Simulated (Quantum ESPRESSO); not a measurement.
## Cr2HgS4: which magnetic order is lowest

Aim: find out which collinear order of Cr2HgS4 costs least.

Method: PBE with U = 3.5 eV on Cr d (ortho-atomic projectors); plane waves with GBRV 1.5 PBE potentials, no spin-orbit coupling, in Quantum ESPRESSO 7.5.

**1. The structure**

Symmetry: Fd-3m, No. 227, cubic system. Conventional cell: a = 10.300 Å, b = 10.300 Å, c = 10.300 Å, α = 90.00°, β = 90.00°, γ = 90.00°. Nearest to Cr lie 6 S at 2.42 Å. Nearest to Hg lie 4 S at 2.51 Å. Nearest to S lie 3 Cr at 2.42 Å and 1 Hg at 2.51 Å. Farther neighbours and most contacts between anions are not listed.

The cell comes from Materials Project 2023-11-01, a database of computed structures, and need not be the stable phase.

**2. Run 1 (ferro ++++)**

The signs are those of the starting moments on the seeded atoms, the atoms that are given a moment.

Contents of pw.in:

```
&CONTROL
  calculation = 'scf'
  prefix = 'pwscf'
  outdir = './tmp'
  pseudo_dir = './pseudo'
  disk_io = 'nowf'
  tprnfor = .true.
  tstress = .true.
/
&SYSTEM
  ibrav = 0
  celldm(1) = 8
  nat = 14
  ntyp = 3
  ecutwfc = 40
  ecutrho = 280
  nbnd = 88
  occupations = 'smearing'
  smearing = 'fd'
  degauss = 0.00734986
  nspin = 2
  starting_magnetization(1) = 0.2143
  starting_magnetization(2) = 0
  starting_magnetization(3) = 0
/
&ELECTRONS
  conv_thr = 2.8d-08
  electron_maxstep = 150
  mixing_beta = 0.3
/
ATOMIC_SPECIES
Cr     51.9961 cr_pbe_v1.5.uspp.F.UPF
Hg    200.5920 hg_pbe_v1.uspp.F.UPF
S      32.0600 s_pbe_v1.4.uspp.F.UPF
CELL_PARAMETERS alat
   0.0000000000000    1.2165691978712    1.2165691978712
   1.2165691978712    0.0000000000000    1.2165691978712
   1.2165691978712    1.2165691978712    0.0000000000000
ATOMIC_POSITIONS crystal
Cr      0.1250000000    0.1250000000    0.1250000000
Cr      0.6250000000    0.1250000000    0.1250000000
Cr      0.1250000000    0.1250000000    0.6250000000
Cr      0.1250000000    0.6250000000    0.1250000000
Hg      0.5000000000    0.5000000000    0.5000000000
Hg      0.7500000000    0.7500000000    0.7500000000
S       0.8909255100    0.3272234700    0.8909255100
S       0.3590744900    0.3590744900    0.9227765300
S       0.3590744900    0.3590744900    0.3590744900
S       0.9227765300    0.3590744900    0.3590744900
S       0.8909255100    0.8909255100    0.8909255100
S       0.3272234700    0.8909255100    0.8909255100
S       0.3590744900    0.9227765300    0.3590744900
S       0.8909255100    0.8909255100    0.3272234700
K_POINTS automatic
6 6 6 0 0 0
HUBBARD {ortho-atomic}
U Cr-3d 3.5000
```

Launch:

```bash
OMP_NUM_THREADS=1 mpirun -n 4 pw.x -nk 4 -in pw.in > pw.out
```

The program printed:

```text
Program PWSCF v.7.5 starts

     Message from routine setup:
     using ibrav=0 with symmetry is DISCOURAGED, use correct ibrav instead

     K-points division:     npool     =       4
     Subspace diagonalization in iterative solution of the eigenvalue problem:

     G-vector sticks info
     --------------------
     sticks:   dense  smooth     PW     G-vecs:    dense   smooth      PW
     Sum        3643    2077    583               145631    62847    9409

     Using Slab Decomposition

     bravais-lattice index     =            0
     lattice parameter (alat)  =       8.0000  a.u.
     unit-cell volume          =    1843.7855 (a.u.)^3
     number of atoms/cell      =           14
     number of atomic types    =            3
     number of electrons       =       128.00
     number of Kohn-Sham states=           88
     kinetic-energy cutoff     =      40.0000  Ry
     charge density cutoff     =     280.0000  Ry
     scf convergence threshold =      2.8E-08
     mixing beta               =       0.3000
     number of iterations used =            8  plain     mixing
     Exchange-correlation=  SLA  PW   PBX  PBC
                           (   1   4   3   4   0   0   0)
     Hubbard projectors: ortho-atomic
     Hubbard parameters of DFT+U (Dudarev formulation) in eV:
     U(Cr-3d) =  3.5000

     Internal variables: lda_plus_u =T, lda_plus_u_kind = 0

     Internal variables: orbital_resolved =F, hub_pot_fix =F, apply_U = F

     celldm(1)=   8.000000  celldm(2)=   0.000000  celldm(3)=   0.000000
     celldm(4)=   0.000000  celldm(5)=   0.000000  celldm(6)=   0.000000

     crystal axes: (cart. coord. in units of alat)
               a(1) = (   0.000000   1.216569   1.216569 )
               a(2) = (   1.216569   0.000000   1.216569 )
               a(3) = (   1.216569   1.216569   0.000000 )

     reciprocal axes: (cart. coord. in units 2 pi/alat)
               b(1) = ( -0.410992  0.410992  0.410992 )
               b(2) = (  0.410992 -0.410992  0.410992 )
               b(3) = (  0.410992  0.410992 -0.410992 )

     PseudoPot. # 1 for Cr read from file:
     cr_pbe_v1.5.uspp.F.UPF
     Pseudo is Ultrasoft + core correction, Zval = 14.0
     Generated by new atomic code, or converted to UPF format
     Using radial grid of  857 points,  6 beta functions with:
                l(1) =   0
                l(2) =   0
                l(3) =   1
                l(4) =   1
                l(5) =   2
                l(6) =   2
     Q(r) pseudized with  8 coefficients,  rinner =    0.950   0.950   0.950
                                                       0.950   0.950

     PseudoPot. # 2 for Hg read from file:
     hg_pbe_v1.uspp.F.UPF
     Pseudo is Ultrasoft + core correction, Zval = 12.0
     Generated by new atomic code, or converted to UPF format
     Using radial grid of  985 points,  6 beta functions with:
                l(1) =   0
                l(2) =   0
                l(3) =   1
                l(4) =   1
                l(5) =   2
                l(6) =   2
     Q(r) pseudized with  8 coefficients,  rinner =    2.000   2.000   2.000
                                                       2.000   2.000

     PseudoPot. # 3 for S  read from file:
     s_pbe_v1.4.uspp.F.UPF
     Pseudo is Ultrasoft + core correction, Zval =  6.0
     Generated by new atomic code, or converted to UPF format
     Using radial grid of  907 points,  6 beta functions with:
                l(1) =   0
                l(2) =   0
                l(3) =   1
                l(4) =   1
                l(5) =   2
                l(6) =   2
     Q(r) pseudized with  8 coefficients,  rinner =    1.300   1.300   1.300
                                                       1.300   1.300

     atomic species   valence    mass     pseudopotential
     Cr               14.00    51.99610     Cr( 1.00)
     Hg               12.00   200.59200     Hg( 1.00)
     S                 6.00    32.06000     S ( 1.00)

     Starting magnetic structure
     atomic species   magnetization
     Cr              0.214
     Hg              0.000
     S               0.000

     48 Sym. Ops., with inversion, found (24 have fractional translation)

   Cartesian axes

     site n.     atom                  positions (alat units)
         1        Cr     tau(   1) = (   0.3041423   0.3041423   0.3041423  )
         2        Cr     tau(   2) = (   0.3041423   0.9124269   0.9124269  )
         3        Cr     tau(   3) = (   0.9124269   0.9124269   0.3041423  )
         4        Cr     tau(   4) = (   0.9124269   0.3041423   0.9124269  )
         5        Hg     tau(   5) = (   1.2165692   1.2165692   1.2165692  )
         6        Hg     tau(   6) = (   1.8248538   1.8248538   1.8248538  )
         7        S      tau(   7) = (   1.4819625   2.1677451   1.4819625  )
         8        S      tau(   8) = (   1.5594605   1.5594605   0.8736779  )
         9        S      tau(   9) = (   0.8736779   0.8736779   0.8736779  )
        10        S      tau(  10) = (   0.8736779   1.5594605   1.5594605  )
        11        S      tau(  11) = (   2.1677451   2.1677451   2.1677451  )
        12        S      tau(  12) = (   2.1677451   1.4819625   1.4819625  )
        13        S      tau(  13) = (   1.5594605   0.8736779   1.5594605  )
        14        S      tau(  14) = (   1.4819625   1.4819625   2.1677451  )

     number of k points=    16  Fermi-Dirac smearing, width (Ry)=  0.0073
                       cart. coord. in units 2pi/alat
        k(    1) = (   0.0000000   0.0000000   0.0000000), wk =   0.0046296
        k(    2) = (   0.0684986   0.0684986  -0.0684986), wk =   0.0370370
        k(    3) = (   0.1369973   0.1369973  -0.1369973), wk =   0.0370370
        k(    4) = (  -0.2054959  -0.2054959   0.2054959), wk =   0.0185185
        k(    5) = (   0.1369973   0.0000000  -0.0000000), wk =   0.0277778
        [... 11 further k-points ...]

     Dense  grid:   145631 G-vectors     FFT dimensions: (  80,  80,  80)

     Smooth grid:    62847 G-vectors     FFT dimensions: (  60,  60,  60)

     Check: negative core charge=   -0.000003
     Generating pointlists ...
     new r_m :   0.2360 (alat units)  1.8881 (a.u.) for type    1
     new r_m :   0.2450 (alat units)  1.9599 (a.u.) for type    2
     new r_m :   0.2360 (alat units)  1.8881 (a.u.) for type    3

     Initial potential from superposition of free atoms

     starting charge     123.9995, renormalised to     128.0000

     negative rho (up, down):  2.893E-03 1.866E-03

     STARTING HUBBARD OCCUPATIONS:

[...]
------------------------ ATOM    1 ------------------------
     Tr[ns(  1)] (up, down, total) =   4.23468  0.52369  4.75836
     Atomic magnetic moment for atom   1 =   3.71099
     [... lines left out ...]
     ------------------------ ATOM    2 ------------------------
     Tr[ns(  2)] (up, down, total) =   4.23468  0.52369  4.75836
     Atomic magnetic moment for atom   2 =   3.71099
     [... lines left out ...]
     ------------------------ ATOM    3 ------------------------
     Tr[ns(  3)] (up, down, total) =   4.23468  0.52369  4.75836
     Atomic magnetic moment for atom   3 =   3.71099
     [... lines left out ...]
     ------------------------ ATOM    4 ------------------------
     Tr[ns(  4)] (up, down, total) =   4.23468  0.52369  4.75836
     Atomic magnetic moment for atom   4 =   3.71099
     [... lines left out ...]
     Number of occupied Hubbard levels =   19.0335

     negative rho (up, down):  1.419E-03 2.956E-03

     total energy              =   -1107.13538703 Ry
     estimated scf accuracy    <       9.32241743 Ry

     total magnetization       =    12.89 Bohr mag/cell
     absolute magnetization    =    16.76 Bohr mag/cell

     iteration #  2     ecut=    40.00 Ry     beta= 0.30
     Davidson diagonalization with overlap
     ethr =  7.28E-03,  avg # of iterations =  2.4

     negative rho (up, down):  1.173E-03 3.483E-03

     total energy              =   -1109.86976778 Ry
     estimated scf accuracy    <       3.86141777 Ry

     total magnetization       =    11.88 Bohr mag/cell
     absolute magnetization    =    13.54 Bohr mag/cell

     iteration #  3     ecut=    40.00 Ry     beta= 0.30
     Davidson diagonalization with overlap
     ethr =  3.02E-03,  avg # of iterations =  1.8

     negative rho (up, down):  5.089E-04 3.988E-03

     total energy              =   -1110.28338754 Ry
     estimated scf accuracy    <       0.22810581 Ry

     total magnetization       =    12.01 Bohr mag/cell
     absolute magnetization    =    15.36 Bohr mag/cell

     [... further iterations left out ...]

     iteration # 12     ecut=    40.00 Ry     beta= 0.30
     Davidson diagonalization with overlap
     ethr =  5.14E-09,  avg # of iterations =  3.2

     negative rho (up, down):  0.000E+00 1.964E-02

     total energy              =   -1110.36402558 Ry
     estimated scf accuracy    <       0.00000124 Ry

     total magnetization       =    12.00 Bohr mag/cell
     absolute magnetization    =    15.10 Bohr mag/cell

     iteration # 13     ecut=    40.00 Ry     beta= 0.30
     Davidson diagonalization with overlap
     ethr =  9.67E-10,  avg # of iterations =  4.4

     negative rho (up, down):  0.000E+00 1.964E-02

     total energy              =   -1110.36402705 Ry
     estimated scf accuracy    <       0.00000045 Ry

     total magnetization       =    12.00 Bohr mag/cell
     absolute magnetization    =    15.09 Bohr mag/cell

     iteration # 14     ecut=    40.00 Ry     beta= 0.30
     Davidson diagonalization with overlap
     ethr =  3.55E-10,  avg # of iterations =  2.0

     negative rho (up, down):  0.000E+00 1.965E-02

     total energy              =   -1110.36402733 Ry
     estimated scf accuracy    <       0.00000007 Ry

     total magnetization       =    12.00 Bohr mag/cell
     absolute magnetization    =    15.09 Bohr mag/cell

     iteration # 15     ecut=    40.00 Ry     beta= 0.30
     Davidson diagonalization with overlap
     ethr =  5.72E-11,  avg # of iterations =  3.7

     negative rho (up, down):  0.000E+00 1.965E-02

     Magnetic moment per site  (integrated on atomic sphere of radius R)
     atom   1 (R=0.236)  charge= 11.8824  magn=  2.9745
     atom   2 (R=0.236)  charge= 11.8824  magn=  2.9745
     atom   3 (R=0.236)  charge= 11.8824  magn=  2.9745
     atom   4 (R=0.236)  charge= 11.8824  magn=  2.9745
     atom   5 (R=0.245)  charge=  9.1479  magn= -0.0081
     atom   6 (R=0.245)  charge=  9.1479  magn= -0.0081
     atom   7 (R=0.236)  charge=  4.1913  magn= -0.1428
     atom   8 (R=0.236)  charge=  4.1913  magn= -0.1428
     atom   9 (R=0.236)  charge=  4.1913  magn= -0.1428
     atom  10 (R=0.236)  charge=  4.1913  magn= -0.1428
     atom  11 (R=0.236)  charge=  4.1913  magn= -0.1428
     atom  12 (R=0.236)  charge=  4.1913  magn= -0.1428
     atom  13 (R=0.236)  charge=  4.1913  magn= -0.1428
     atom  14 (R=0.236)  charge=  4.1913  magn= -0.1428

     End of self-consistent calculation

     =================== HUBBARD OCCUPATIONS ===================
     ------------------------ ATOM    1 ------------------------
     Tr[ns(  1)] (up, down, total) =   3.85583  0.50412  4.35995
     Atomic magnetic moment for atom   1 =   3.35172
     [... lines left out ...]
     ------------------------ ATOM    2 ------------------------
     Tr[ns(  2)] (up, down, total) =   3.85583  0.50412  4.35995
     Atomic magnetic moment for atom   2 =   3.35172
     [... lines left out ...]
     ------------------------ ATOM    3 ------------------------
     Tr[ns(  3)] (up, down, total) =   3.85583  0.50412  4.35995
     Atomic magnetic moment for atom   3 =   3.35172
     [... lines left out ...]
     ------------------------ ATOM    4 ------------------------
     Tr[ns(  4)] (up, down, total) =   3.85583  0.50412  4.35995
     Atomic magnetic moment for atom   4 =   3.35172
     [... lines left out ...]
     Number of occupied Hubbard levels =   17.4398

     [... lines left out ...]
     the Fermi energy is     8.5314 ev

!    total energy              =   -1110.36402760 Ry
     estimated scf accuracy    <          5.1E-09 Ry
     smearing contrib. (-TS)   =      -0.00030343 Ry
     internal energy E=F+TS    =   -1110.36372417 Ry

     The total energy is F=E-TS. E is the sum of the following terms:
     one-electron contribution =    -539.89477675 Ry
     hartree contribution      =     330.18399736 Ry
     xc contribution           =    -236.24742330 Ry
     ewald contribution        =    -664.91330138 Ry
     Hubbard energy            =       0.50777989 Ry

     total magnetization       =    12.00 Bohr mag/cell
     absolute magnetization    =    15.09 Bohr mag/cell

     convergence has been achieved in  15 iterations

     negative rho (up, down):  0.000E+00 1.965E-02

     Forces acting on atoms (cartesian axes, Ry/au):

     atom    1 type  1   force =     0.00000000   -0.00000000   -0.00000000
     atom    2 type  1   force =     0.00000000   -0.00000000   -0.00000000
     atom    3 type  1   force =     0.00000000    0.00000000   -0.00000000
     atom    4 type  1   force =    -0.00000000    0.00000000   -0.00000000
     atom    5 type  2   force =     0.00000000   -0.00000000   -0.00000000
     atom    6 type  2   force =    -0.00000000    0.00000000   -0.00000000
     atom    7 type  3   force =     0.00313913   -0.00313913    0.00313913
     atom    8 type  3   force =    -0.00313913   -0.00313913    0.00313913
     atom    9 type  3   force =     0.00313913    0.00313913    0.00313913
     atom   10 type  3   force =     0.00313913   -0.00313913   -0.00313913
     atom   11 type  3   force =    -0.00313913   -0.00313913   -0.00313913
     atom   12 type  3   force =    -0.00313913    0.00313913    0.00313913
     atom   13 type  3   force =    -0.00313913    0.00313913   -0.00313913
     atom   14 type  3   force =     0.00313913    0.00313913   -0.00313913

     Total force =     0.015379     Total SCF correction =     0.000169

     Computing stress (Cartesian axis) and pressure

     negative rho (up, down):  0.000E+00 1.965E-02
          total   stress  (Ry/bohr**3)                   (kbar)     P=       35.16
   0.00023901   0.00000000  -0.00000000           35.16        0.00       -0.00
   0.00000000   0.00023901  -0.00000000            0.00       35.16       -0.00
  -0.00000000  -0.00000000   0.00023901           -0.00       -0.00       35.16

=------------------------------------------------------------------------------=
   JOB DONE.
=------------------------------------------------------------------------------=
```

Elapsed: 8.2 min, on 4 MPI ranks of Intel Xeon at 2.70GHz, shared host; peak memory 1.7 GiB.

Spin moment in the atom's sphere by atom:

```
atom  spin moment in the atom's sphere (μB)
 Cr1                                   2.97
 Cr2                                   2.97
 Cr3                                   2.97
 Cr4                                   2.97
 Hg5                                  -0.01
 Hg6                                  -0.01
  S7                                  -0.14
  S8                                  -0.14
  S9                                  -0.14
 S10                                  -0.14
 S11                                  -0.14
 S12                                  -0.14
 S13                                  -0.14
 S14                                  -0.14
```

This step gave:

| Property | Result |
| --- | --- |
| smearing term TS | 0.004128 eV |
| pressure | 3.516 GPa |
| magnetization | 12.00 μB |
| absolute magnetization | 15.09 μB |
| final state | ferromagnetic |

Spin density in the ac plane at fractional y = 0.327, with atoms of S within 0.2 Å of it.

Values in e/Å³, 11 rows by 16 columns, each cell a mean:
```
 0.002  0.025  0.025  0.002 -0.032 -0.030 -0.031 -0.032  0.001  0.025  0.025  0.005 -0.030 -0.040 -0.042 -0.028
-0.044 -0.010  0.004  0.003 -0.011 -0.024 -0.020 -0.024 -0.017 -0.001  0.005  0.000 -0.025 -0.051 -0.042 -0.044
-0.025 -0.013 -0.004 -0.001 -0.001 -0.004 -0.004 -0.003 -0.004 -0.003 -0.001 -0.001 -0.005 -0.017 -0.026 -0.024
 0.026  0.018  0.007  0.001 -0.001  0.000  0.000  0.001  0.002  0.001  0.000  0.000 -0.001  0.002  0.010  0.021
 0.062  0.063  0.028  0.005 -0.005 -0.004  0.000  0.002  0.002  0.002  0.001  0.000 -0.003 -0.005  0.005  0.029
 0.022  0.046  0.031  0.000 -0.026 -0.026 -0.010 -0.001  0.002  0.002  0.002  0.001 -0.005 -0.018 -0.028 -0.013
-0.034 -0.003  0.008 -0.007 -0.040 -0.032 -0.024 -0.015 -0.004  0.000  0.001  0.000 -0.005 -0.017 -0.027 -0.033
-0.051 -0.029 -0.004 -0.002 -0.023 -0.045 -0.037 -0.035 -0.017 -0.004 -0.001 -0.001 -0.003 -0.013 -0.030 -0.034
-0.010 -0.009 -0.002  0.002  0.000 -0.008 -0.013 -0.009  0.000  0.004  0.002  0.000 -0.001  0.001  0.000 -0.004
 0.047  0.037  0.012 -0.003 -0.012 -0.009  0.006  0.027  0.047  0.041  0.017  0.001 -0.007 -0.004  0.011  0.032
 0.053  0.066  0.033 -0.004 -0.041 -0.048 -0.029  0.007  0.049  0.067  0.037  0.005 -0.027 -0.042 -0.018  0.015
```
Columns run along a (7.3 Å), rows up along c (7.3 Å). Atoms in or near the plane, at fractional coordinates: S at (0.89, 0.89), S at (0.36, 0.92), S at (0.36, 0.36), S at (0.92, 0.36).

Valence density in the ac plane at fractional y = 0.327, with atoms of S within 0.2 Å of it. It is the smooth field of the valence electrons, not physical close to the nuclei.

Ten even steps from '0' (0.0 e/Å³) to '9' (1.1 e/Å³), each cell a mean:
```
21014975883101389796
51002696695100279779
72000278895200138777
73000025774100014899
62000001332100001378
32000000121100000123
11000000122100000001
11000000123320000000
11111211124531111211
11123554223432124553
41125998632222237998
83114976862111137868
95112786684100015865
96211378795100002797
95210137995200000269
53210012453100000024
22111111122100000001
11112221111100000000
11123565311111223211
11125999841111367752
```
Columns run along a (7.3 Å), rows up along c (7.3 Å). Atoms in or near the plane, at fractional coordinates: S at (0.89, 0.89), S at (0.36, 0.92), S at (0.36, 0.36), S at (0.92, 0.36).

[end of part 1 of 3]

[Logs and program files are shortened in this print: banners, set-up blocks, solver, clock and traceback lines can be left out without a mark of their own.]

[Logs are printed without paths, hosts, clocks, repeated set-up lines and the standing remarks that a program may print on its own settings, such as how far it seeks lower states.]

[Hosts, paths, dates, database ids (printed as entryN), source tags and the programs' standing remarks are cut or masked in the printed files.]

[Where a cell is said to come from a database of computed structures, the database is the Materials Project.]
